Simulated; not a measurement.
# V_O in SiO2 (P3_221), charge +1

Aim: the structure, spin and electronic states of V_O in SiO2 (P3_221) with charge +1. The model is a cell of 72 host atoms with 1 O taken out.

Program: an electronic-structure code. Level of theory: plane-wave PAW DFT, PBEsol; relaxation and single points of a defect supercell at fixed charge in a uniform background. Results are calculated unless marked as measured.

### Step 1. Starting point

The cell holds 71 atoms: 24 Si and 47 O. Cell: a = 9.896 Å, b = 9.896 Å, c = 10.882 Å, α = 90.0°, β = 90.0°, γ = 120.0°. It derives from SiO2 (space group P3_221). Nearest the centre at fractional (0.294, 0.427, 0.441): Si10 at 1.62 Å, Si20 at 1.62 Å, O16 at 2.63 Å, O6 at 2.64 Å, O24 at 2.64 Å, O26 at 2.65 Å, O14 at 2.67 Å, O4 at 2.67 Å. The cell carries charge +1.

As a file:

```xyz
71
Lattice="9.8960 0.0000 0.0000 -4.9480 8.5702 0.0000 0.0000 0.0000 10.8825" Properties=species:S:1:pos:R:3 pbc="T T T"
Si   -1.1637    2.0156    1.8137
Si    1.3103    2.2695    0.0000
Si    2.3274    0.0000    3.6275
O    -1.0931    3.1412    2.9807
O     0.3002    1.7678    1.1670
O     1.3809    1.1438    4.2742
O     2.7742    2.5173    0.6467
O     3.2670    0.6239    2.4605
Si   -1.1637    2.0156    7.2550
Si    1.3103    2.2695    5.4412
Si    2.3274    0.0000    9.0687
O    -1.0931    3.1412    8.4220
O     0.7930    3.6611   10.2357
O     0.3002    1.7678    6.6082
O     1.3809    1.1438    9.7155
O     2.7742    2.5173    6.0880
O     3.2670    0.6239    7.9017
Si   -3.6377    6.3007    1.8137
Si   -1.1637    6.5546    0.0000
Si   -0.1466    4.2851    3.6275
O    -3.5671    7.4263    2.9807
O    -1.6810    7.9462    4.7945
O    -2.1738    6.0529    1.1670
O    -1.0931    5.4289    4.2742
O     0.3002    6.8024    0.6467
O     0.7930    4.9090    2.4605
Si   -3.6377    6.3007    7.2550
Si   -1.1637    6.5546    5.4412
Si   -0.1466    4.2851    9.0687
O    -3.5671    7.4263    8.4220
O    -1.6810    7.9462   10.2357
O    -2.1738    6.0529    6.6082
O    -1.0931    5.4289    9.7155
O     0.3002    6.8024    6.0880
O     0.7930    4.9090    7.9017
Si    3.7843    2.0156    1.8137
Si    6.2583    2.2695    0.0000
Si    7.2754    0.0000    3.6275
O     3.8549    3.1412    2.9807
O     5.7410    3.6611    4.7945
O     5.2481    1.7678    1.1670
O     6.3288    1.1438    4.2742
O     7.7221    2.5173    0.6467
O     8.2149    0.6239    2.4605
Si    3.7843    2.0156    7.2550
Si    6.2583    2.2695    5.4412
Si    7.2754    0.0000    9.0687
O     3.8549    3.1412    8.4220
O     5.7410    3.6611   10.2357
O     5.2481    1.7678    6.6082
O     6.3288    1.1438    9.7155
O     7.7221    2.5173    6.0880
O     8.2149    0.6239    7.9017
Si    1.3103    6.3007    1.8137
Si    3.7843    6.5546    0.0000
Si    4.8014    4.2851    3.6275
O     1.3809    7.4263    2.9807
O     3.2670    7.9462    4.7945
O     2.7742    6.0529    1.1670
O     3.8549    5.4289    4.2742
O     5.2481    6.8024    0.6467
O     5.7410    4.9090    2.4605
Si    1.3103    6.3007    7.2550
Si    3.7843    6.5546    5.4412
Si    4.8014    4.2851    9.0687
O     1.3809    7.4263    8.4220
O     3.2670    7.9462   10.2357
O     2.7742    6.0529    6.6082
O     3.8549    5.4289    9.7155
O     5.2481    6.8024    6.0880
O     5.7410    4.9090    7.9017
```

The host's dielectric constants go in as inputs: (2.49, 2.49, 2.52) for the electrons alone, (4.62, 4.62, 4.85) with the ions, from a response run on this crystal (DFPT, PBEsol) at that run's own cell.

The cell's shortest repeat is 9.9 Å.

The total moment is held at 1 μB.

### Step 2. Geometry, PBEsol

Each atom starts 0.05 Å or so off its site in a random direction. Forces are taken at one point at (¼, ¼, ¼). The cell holds 1 electron fewer than the neutral one, with a uniform background that keeps it neutral on the whole. The electron count is odd, so at least one spin is unpaired; this run locks the moment at 1 μB.

qp1_M1.relax/input.yaml reads:

```yaml
crystal:
  lattice:
    - [4.94798667, 0.0, 0.0]
    - [-2.47399333, 4.28508215, 0.0]
    - [0.0, 0.0, 5.44123921]
  atoms:
    - { symbol: Si, position: [0.0, 0.47037431, 0.33333333] }
    - { symbol: Si, position: [0.52962569, 0.52962569, 0.0] }
    - { symbol: Si, position: [0.47037431, 0.0, 0.66666667] }
    - { symbol: O, position: [0.1456078, 0.73306497, 0.54780649] }
    - { symbol: O, position: [0.58745717, 0.8543922, 0.88113982] }
    - { symbol: O, position: [0.26693503, 0.41254283, 0.21447315] }
    - { symbol: O, position: [0.41254283, 0.26693503, 0.78552685] }
    - { symbol: O, position: [0.8543922, 0.58745717, 0.11886018] }
    - { symbol: O, position: [0.73306497, 0.1456078, 0.45219351] }
  supercell: [2, 2, 2]
  defects: [{ vacancy: 4 }]
total_charge: 1
basis:
  ecutwfc: 420
  xc_grid: 2
hamiltonian:
  xc: pbesol
kpoints:
  mp_grid: { grid: [1, 1, 1], shift: [0.25, 0.25, 0.25] }
magnetization:
  spin_polarized: true
  initial_magnetization: 1
  spin_locking: { lock_magnetization: hard }
scf:
  occupations: { method: fixed }
  max_iter: 80
output:
  forces: true
  charged_corrections: { epsilon: [2.49, 2.49, 2.52], static_epsilon: [4.62, 4.62, 4.85] }
relax:
  f_tol: 0.02
  max_steps: 80
  random_displacement: { amplitude: 0.05, seed: 6570 }
checkpoint:
  write: "../qp1_M1.relax.run"
  compress: false
  write_wavefunctions: true
  write_every: 100000
```

On the command line:

```sh
$ dft run input.yaml --threads 8 --pin off --max-ram 22609MiB --backend cpu --events-out ev --progress --plain --runs-dir out
```

Numbers of over 12 decimals in the logs are rounded to 6 here.

Log:

```text
[... repeated set-up lines and file paths are left out, and long positions are rounded to six places ...]
Engine: dft, aarch64-unknown-linux-gnu
Pseudopotentials: kind: paw
Pseudopotential: Si, paw, valence charge 4, recommended cutoff 420 eV (normal), Si.paw
Pseudopotential: O, paw, valence charge 6, recommended cutoff 420 eV (normal), O.paw
Functional definition: PBEsol
  exchange = pbesol_x
  correlation = pbesol_c
Crystal: 71 atoms, lattice volume = 922.944 Å³
Basis set: ecut = 420 eV, 18049 PW (Γ), exchange–correlation on 144×144×150 points (8 copies of the dense FFT grid, shifted against one another)
Bands: 260, of which v1, the nominal top of the filled ones, is band 189 counted from 1 (188 counted from 0)
Symmetry: 1 space group operations
k-points: 1
Non-local potential: Si, projectors of the file, l = 0: 2, l = 1: 2, l = 2: 2
Non-local potential: O, projectors of the file, l = 0: 2, l = 1: 2, l = 2: 1
PAW form: soft (Blöchl's): semilocal exchange-correlation on the pseudo side does not see the compensation charge
PAW frozen core: Si, regenerated for the run's functional, and the local potential with it (the file was generated under x = pbe(κ = 0.804, μ = 0.219515), c = pbe(β = 0.066725))
PAW frozen core: O, regenerated for the run's functional, and the local potential with it (the file was generated under x = pbe(κ = 0.804, μ = 0.219515), c = pbe(β = 0.066725))
PAW one-centre angular grid: Si, 110 points (default); XC on 64 Gauss nodes
PAW one-centre angular grid: O, 110 points (default); XC on 64 Gauss nodes
Initial density: superposition of atomic densities (chi_scale 0.1, normalization cell, long waves kept (reshape's long-wave potential 0.19 eV rms))
Starting moments: Σ|m| = 1 μB on 71 of 71 sites
Initial wavefunctions: pseudopotential atomic-orbital guess
Functional: x = pbesol(κ = 0.804, μ = 0.123457), c = pbesol(β = 0.046)
SCF iter   1: F=—  HF=-41393.679381 eV  |F-HF|=—  |Δ(HF+E_count)|=         —  Δρ=6.28e-2 (↑6.16e-2 ↓6.28e-2)  dr2=1.33e2  dr2_m=1.26e-1  M=1.000 μB ∫|m|=1.043 μB  β_m=0.30  ethr=3.10e-3  ⟨swp⟩=4.0  Hψ=1698  notcnv=0  defer=136
preconditioner: auto → Resta (q_TF=auto, 2.350 Å⁻¹)  ε∞=2.8  [insulator: Δε(μ)=2.957 eV  Ē_g=17.729 eV  n_scr=212 (ndim 8)  ℏωp=23.7 eV  f_vac=0.006  ε∞_Penn≈2.8]
spin=Collinear: Resta preconditioning applied to the charge; magnetization (m = ρ↑ − ρ↓) channel mixes plain (no charge-response kernel on spin).
SCF iter   2: F=—  HF=-41361.269954 eV  |F-HF|=—  |Δ(HF+E_count)|=    3.24e1  Δρ=2.90e-2 (↑2.82e-2 ↓2.90e-2)  dr2=2.83e1  dr2_m=6.21e-2  M=1.000 μB ∫|m|=1.032 μB  β_m=0.41  ethr=3.10e-3  ⟨swp⟩=3.0  Hψ=929  notcnv=0  defer=138
SCF iter   3: F=—  HF=-41354.642262 eV  |F-HF|=—  |Δ(HF+E_count)|=    6.63e0  Δρ=1.29e-2 (↑1.28e-2 ↓1.29e-2)  dr2=2.92e0  dr2_m=1.15e-2  M=1.000 μB ∫|m|=1.059 μB  β_m=0.67  ethr=3.10e-3  ⟨swp⟩=3.0  Hψ=802  notcnv=0  defer=138
SCF iter   4: F=—  HF=-41354.511624 eV  |F-HF|=—  |Δ(HF+E_count)|=   1.31e-1  Δρ=1.52e-3 (↑1.47e-3 ↓1.52e-3)  dr2=8.80e-2  dr2_m=2.42e-4  M=1.000 μB ∫|m|=1.044 μB  β_m=0.67  ethr=7.75e-4  ⟨swp⟩=3.5  Hψ=920  notcnv=0  defer=139
SCF iter   5: F=—  HF=-41354.539333 eV  |F-HF|=—  |Δ(HF+E_count)|=   2.77e-2  Δρ=7.13e-4 (↑6.79e-4 ↓7.13e-4)  dr2=1.66e-2  dr2_m=4.30e-5  M=1.000 μB ∫|m|=1.042 μB  β_m=0.73  ethr=2.33e-5  ⟨swp⟩=3.5  Hψ=768  notcnv=0  defer=139
SCF iter   6: F=—  HF=-41354.554852 eV  |F-HF|=—  |Δ(HF+E_count)|=   1.55e-2  Δρ=3.52e-4 (↑3.28e-4 ↓3.52e-4)  dr2=3.44e-3  dr2_m=9.39e-6  M=1.000 μB ∫|m|=1.041 μB  β_m=0.74  ethr=4.41e-6  ⟨swp⟩=3.0  Hψ=769  notcnv=0  defer=139
SCF iter   7: F=—  HF=-41354.556433 eV  |F-HF|=—  |Δ(HF+E_count)|=   1.58e-3  Δρ=9.75e-5 (↑9.50e-5 ↓9.75e-5)  dr2=2.86e-4  dr2_m=7.72e-7  M=1.000 μB ∫|m|=1.042 μB  β_m=0.74  ethr=9.11e-7  ⟨swp⟩=2.0  Hψ=891  notcnv=0  defer=139
SCF iter   8: F=—  HF=-41354.556701 eV  |F-HF|=—  |Δ(HF+E_count)|=   2.68e-4  Δρ=5.24e-5 (↑4.98e-5 ↓5.24e-5)  dr2=7.66e-5  dr2_m=2.15e-7  M=1.000 μB ∫|m|=1.042 μB  β_m=0.68  ethr=7.57e-8  ⟨swp⟩=2.0  Hψ=765  notcnv=0  defer=139
SCF iter   9: F=-41354.556751 eV  HF=-41354.556740 eV  |F-HF|=1.04e-5  |Δ(HF+E_count)|=   3.97e-5  Δρ=1.20e-5 (↑1.17e-5 ↓1.20e-5)  dr2=4.75e-6  dr2_m=2.51e-8  M=1.000 μB ∫|m|=1.042 μB  ethr=2.65e-9  ⟨swp⟩=2.0  Hψ=1549  notcnv=0
SCF 1 converged in 9 iterations: F = -41354.556751 eV  dr2 = 4.75e-6
  greatest PAW one-centre occupation: 0.866 electrons in one spin orbital (limit 2), on the O atom at site 25 (counted from 0), in its partial waves of l = 0
relax step   1: F+E_penalty+E_count = -41354.55675075 eV  Δ(F+E_penalty+E_count) = +0.000e0 eV  max|allowed force component| = 4.041e0 eV/Å  Δτ_max = 0.0000 Å  (9 SCF iters, dr2 threshold 1.00e-5 eV, accepted)
[... the SCF cycles and remarks between the steps are left out from here to the last step ...]
relax step   2: F+E_penalty+E_count = -41356.55410904 eV  Δ(F+E_penalty+E_count) = -1.997e0 eV  max|allowed force component| = 2.606e0 eV/Å  Δτ_max = 0.0499 Å  (6 SCF iters, dr2 threshold 1.00e-4 eV, accepted)
relax step   3: F+E_penalty+E_count = -41358.08044531 eV  Δ(F+E_penalty+E_count) = -1.526e0 eV  max|allowed force component| = 3.851e-1 eV/Å  Δτ_max = 0.2000 Å  (6 SCF iters, dr2 threshold 1.00e-4 eV, accepted)
relax step   4: F+E_penalty+E_count = -41358.11678100 eV  Δ(F+E_penalty+E_count) = -3.634e-2 eV  max|allowed force component| = 7.926e-2 eV/Å  Δτ_max = 0.0726 Å  (7 SCF iters, dr2 threshold 9.27e-6 eV, accepted)
relax step   5: F+E_penalty+E_count = -41358.12637867 eV  Δ(F+E_penalty+E_count) = -9.598e-3 eV  max|allowed force component| = 1.370e-1 eV/Å  Δτ_max = 0.0738 Å  (9 SCF iters, accepted)
relax step   6: F+E_penalty+E_count = -41358.13063242 eV  Δ(F+E_penalty+E_count) = -4.254e-3 eV  max|allowed force component| = 1.236e-1 eV/Å  Δτ_max = 0.0715 Å  (8 SCF iters, dr2 threshold 1.17e-6 eV, accepted)
relax step   7: F+E_penalty+E_count = -41358.13423309 eV  Δ(F+E_penalty+E_count) = -3.601e-3 eV  max|allowed force component| = 2.406e-2 eV/Å  Δτ_max = 0.0166 Å  (5 SCF iters, dr2 threshold 1.24e-5 eV, accepted)
relax step   8: F+E_penalty+E_count = -41358.13499866 eV  Δ(F+E_penalty+E_count) = -7.656e-4 eV  max|allowed force component| = 2.268e-2 eV/Å  Δτ_max = 0.0197 Å  (7 SCF iters, accepted)
SCF iter   1: F=—  HF=-41358.136534 eV  |F-HF|=—  |Δ(HF+E_count)|=         —  Δρ=1.86e-4 (↑1.80e-4 ↓1.86e-4)  dr2=7.74e-4  dr2_m=9.26e-6  M=1.000 μB ∫|m|=1.034 μB  β_m=0.30  ethr=2.05e-6  ⟨swp⟩=5.0  Hψ=1099  notcnv=0  defer=139
SCF iter   2: F=—  HF=-41358.136422 eV  |F-HF|=—  |Δ(HF+E_count)|=   1.12e-4  Δρ=1.34e-4 (↑1.30e-4 ↓1.34e-4)  dr2=4.11e-4  dr2_m=4.97e-6  M=1.000 μB ∫|m|=1.034 μB  β_m=0.65  ethr=2.05e-7  ⟨swp⟩=1.0  Hψ=536  notcnv=0  defer=139
SCF iter   3: F=—  HF=-41358.136316 eV  |F-HF|=—  |Δ(HF+E_count)|=   1.06e-4  Δρ=2.67e-5 (↑2.57e-5 ↓2.67e-5)  dr2=1.42e-5  dr2_m=8.58e-8  M=1.000 μB ∫|m|=1.034 μB  β_m=0.61  ethr=1.09e-7  ⟨swp⟩=2.0  Hψ=675  notcnv=0  defer=128
SCF iter   4: F=—  HF=-41358.135176 eV  |F-HF|=—  |Δ(HF+E_count)|=   1.14e-3  Δρ=1.05e-5 (↑1.05e-5 ↓1.01e-5)  dr2=1.95e-6  dr2_m=3.30e-8  M=1.000 μB ∫|m|=1.034 μB  β_m=0.80  ethr=3.77e-9  ⟨swp⟩=2.0  Hψ=769  notcnv=0  defer=128
SCF iter   5: F=—  HF=-41358.135176 eV  |F-HF|=—  |Δ(HF+E_count)|=   6.43e-7  Δρ=4.06e-6 (↑4.04e-6 ↓4.06e-6)  dr2=4.12e-7  dr2_m=1.53e-9  M=1.000 μB ∫|m|=1.034 μB  β_m=0.72  ethr=5.18e-10  ⟨swp⟩=2.0  Hψ=769  notcnv=0  defer=128
SCF iter   6: F=-41358.135176 eV  HF=-41358.135176 eV  |F-HF|=2.98e-10  |Δ(HF+E_count)|=   9.53e-8  Δρ=1.39e-6 (↑1.39e-6 ↓1.36e-6)  dr2=5.10e-8  dr2_m=2.95e-10  M=1.000 μB ∫|m|=1.034 μB  ethr=2.65e-11  ⟨swp⟩=4.0  Hψ=1505  notcnv=0
SCF 9 converged in 6 iterations: F = -41358.135176 eV  dr2 = 5.10e-8
relax step   9: F+E_penalty+E_count = -41358.13517621 eV  Δ(F+E_penalty+E_count) = -1.775e-4 eV  max|allowed force component| = 9.348e-3 eV/Å  Δτ_max = 0.0052 Å  (6 SCF iters, accepted)
NSCF: frozen V_eff on 1 k-points
the band table was solved once a step of the walk had ended and its energy, with any forces and stress, was formed, with the checks that follow a solve (2713 applications of the Hamiltonian). They found nothing against the state; [...]
SCF converged after 6 iterations
Stability checked in part: among states of this total moment the steps that led to this state did not find it unstable. No probe was made; neither looks for a lower state of another moment (fixed_total_moment; see scf.lower_state_search)
Magnetization: 1.0000 μB (189.0000 up, 188.0000 down)
Absolute magnetization: 1.0378 μB (∫|ρ↑−ρ↓|, with the PAW one-centre terms)
Spin contamination: 0.0018 ħ² per cell (⟨S²⟩ above its minimum at these occupations)
Per-site moments (μB) at R_I (Å): [(0.000569181, 0.664399), (-3.714567272418227e-6, 0.667122), (0.00136844, 0.664228), [... 68 left out ...]
Free energy (F): -41358.135176 eV
Harris-Foulkes:  -41358.135176 eV  (|F-HF|=2.98e-10)
Internal energy: -41358.135176 eV  (E = F + TS)
E sigma→0 (E₀):  -41358.135176 eV
Fermi energy:    2.813616 (↑ 2.813616, ↓ 2.213757) eV
--- Per-component energies (eV) ---
  E_band       = -1722.785103
  E_kinetic    = 9419.921170
  E_local      = -23530.867855  (includes V_loc(G=0)·N_el)
  E_nonlocal   = 2851.577917
  E_hartree    = 8435.034127
  E_xc         = -4750.608757
  E_vxc        = -5536.755835  (∫ρ·V_xc dr)
  E_paw        = -19185.572891  (= ΣΔE_a)
  E_vpaw       = -1796.857322  (= ΣTr[D̂ρ^β])
  E_aug_tail   = 0.121648  (compensation charges beyond the density's cutoff)
  E_ewald      = -14600.156522
  E_core_change = 2.415987  (= ΣΔE_core)
  E_smearing   = -0.000000  (= −TS)
  E_closure    = -0.000000  (closes the sum)
  E_deformation_potential = 11.587674  (in the stress; not in F)
  Σ components = -41358.135176   (vs F -41358.135176, Δ=0.00e0)
--- Forces (eV/Å), atoms counted from 1 ---
  atom   1  Si     0.00065013    -0.00323561    -0.00415711
  atom   2  Si    -0.00034043     0.00156900    -0.00060511
  [... 1 atom left out ...]
  atom   4  O      0.00056876    -0.00587346     0.00364159
  [... 1 atom left out ...]
  atom   6  O      0.00039627     0.00271885    -0.00173193
  [... 3 atoms left out ...]
  atom  10  Si     0.00411694    -0.00179450     0.00471396
  [... 3 atoms left out ...]
  atom  14  O      0.00397267     0.00121680    -0.00237114
  [... 1 atom left out ...]
  atom  16  O     -0.00934897     0.00219063    -0.00635740
  [... 3 atoms left out ...]
  atom  20  Si    -0.00386177     0.00296473    -0.00370942
  [... 3 atoms left out ...]
  atom  24  O      0.00148778    -0.00085630     0.00199433
  [... 1 atom left out ...]
  atom  26  O      0.00202702    -0.00267043     0.00279559
  [... 7 atoms left out ...]
  atom  34  O     -0.00252045     0.00027365    -0.00126506
  atom  35  O     -0.00043795     0.00072429    -0.00125868
  [... 36 atoms left out ...]
  max |Σ_I F_I| component: 7.20e-5 eV/Å
--- Charged-cell corrections in eV (Makov–Payne, q = +1.000 e, ε = [4.620, 4.620, 4.850]) ---
  F (periodic)     = -41358.135176  (uncorrected; the corrections below are reported, never added to it)
  E_corr1          = +0.447357  (monopole, q²α_M/2ε̄L, of the cell on which ε is isotropic)
  F Makov-Payne    = -41357.687820  (F + E_corr1; no measured alignment; for a localised charge, not one spread in a band: unchecked)
  no potential alignment in this run, which stands beside a crystal: run the host's input off dft write-host-input, and read the two finished runs by dft place-levels (neither reads a slab, a wire or a sheet, whose cell leaves a vacuum)
--- Band table (eV) ---
  k-point 0 ↑: bands = ["-16.9944", "-16.9134", "-16.7584", "-16.6806", [... 252 left out ...] "13.8092", "13.8326", "13.9226", "13.9604"]
  k-point 0 ↓: bands = ["-16.9483", "-16.8672", "-16.7421", "-16.6663", [... 252 left out ...] "13.8215", "13.8495", "13.9450", "13.9782"]
--- Relaxed structure (9 steps of the walk, 9 accepted, 0 SCFs on fresh bases) ---
  F+E_penalty+E_count = -41358.13517621 eV   max|allowed force component| = 9.348e-3 eV/Å
  atoms:
    - { symbol: Si, position: [-0.002386, 0.228324, 0.166066] }
    - { symbol: Si, position: [0.263716, 0.263063, -0.001535] }
    [... 1 atom left out ...]
    - { symbol: O, position: [0.074745, 0.352045, 0.282433] }
    [... 1 atom left out ...]
    - { symbol: O, position: [0.211520, 0.127160, 0.392602] }
    [... 3 atoms left out ...]
    - { symbol: Si, position: [0.261889, 0.257711, 0.496157] }
    [... 3 atoms left out ...]
    - { symbol: O, position: [0.127252, 0.223030, 0.591963] }
    [... 1 atom left out ...]
    - { symbol: O, position: [0.425539, 0.309095, 0.561323] }
    [... 3 atoms left out ...]
    - { symbol: Si, position: [0.237715, 0.489341, 0.332064] }
    [... 3 atoms left out ...]
    - { symbol: O, position: [0.217811, 0.607073, 0.418916] }
    [... 1 atom left out ...]
    - { symbol: O, position: [0.373186, 0.565448, 0.231368] }
    [... 7 atoms left out ...]
    - { symbol: O, position: [0.435242, 0.805854, 0.568079] }
    - { symbol: O, position: [0.369440, 0.575667, 0.726106] }
    [... 36 atoms left out ...]
```

It took 1.8 min on 8 threads of Arm Neoverse V2, shared host; peak memory 2.7 GiB.

Relaxation path:

| step | energy less that of the first step (eV) | largest force component (eV/Å) |
| --- | --- | --- |
| 1 | 0.0000 | 4.0413 |
| 2 | -1.9974 | 2.6064 |
| 3 | -3.5237 | 0.3851 |
| 4 | -3.5600 | 0.0793 |
| 5 | -3.5696 | 0.1370 |
| 6 | -3.5739 | 0.1236 |
| 7 | -3.5775 | 0.0241 |
| 8 | -3.5782 | 0.0227 |
| 9 | -3.5784 | 0.0093 |

The atoms that moved most (Å, from the sites as typed, ahead of the random displacement):

| atom | dx | dy | dz | length |
| --- | --- | --- | --- | --- |
| O24 | 0.244 | -0.226 | 0.283 | 0.437 |
| O14 | -0.145 | 0.144 | -0.168 | 0.264 |
| O22 | 0.053 | -0.172 | -0.133 | 0.223 |
| O4 | 0.090 | -0.124 | 0.091 | 0.178 |
| O52 | -0.143 | 0.059 | 0.051 | 0.163 |
| O16 | -0.093 | 0.132 | 0.019 | 0.163 |
| O50 | -0.132 | -0.024 | -0.089 | 0.161 |
| O34 | 0.019 | 0.104 | 0.092 | 0.141 |

The largest force component ends at 0.0093 eV/Å, within the tolerance of 0.02 eV/Å. The energy fell by 3.58 eV, counted from the randomly displaced start.

The atoms nearest to the centre after the run:

| atom | distance (Å) |
| --- | --- |
| Si20 | 1.556 |
| Si10 | 1.658 |
| O24 | 2.264 |
| O14 | 2.486 |
| O16 | 2.514 |
| O26 | 2.569 |
| O4 | 2.569 |
| O6 | 2.708 |

[end of part 1 of 2]

[Logs are printed without paths, hosts, clocks, repeated set-up lines and the standing remarks that a program may print on its own settings, such as how far it seeks lower states.]

[Hosts, paths, dates, database ids (printed as entryN), source tags and the programs' standing remarks are cut or masked in the printed files.]

[A defect's name tells the site on which it was built; relaxed atoms can leave that site.]

[For some hosts the program warned that the k-mesh of the response run may be too coarse for force constants and the static dielectric constant; such warnings are not shown here.]
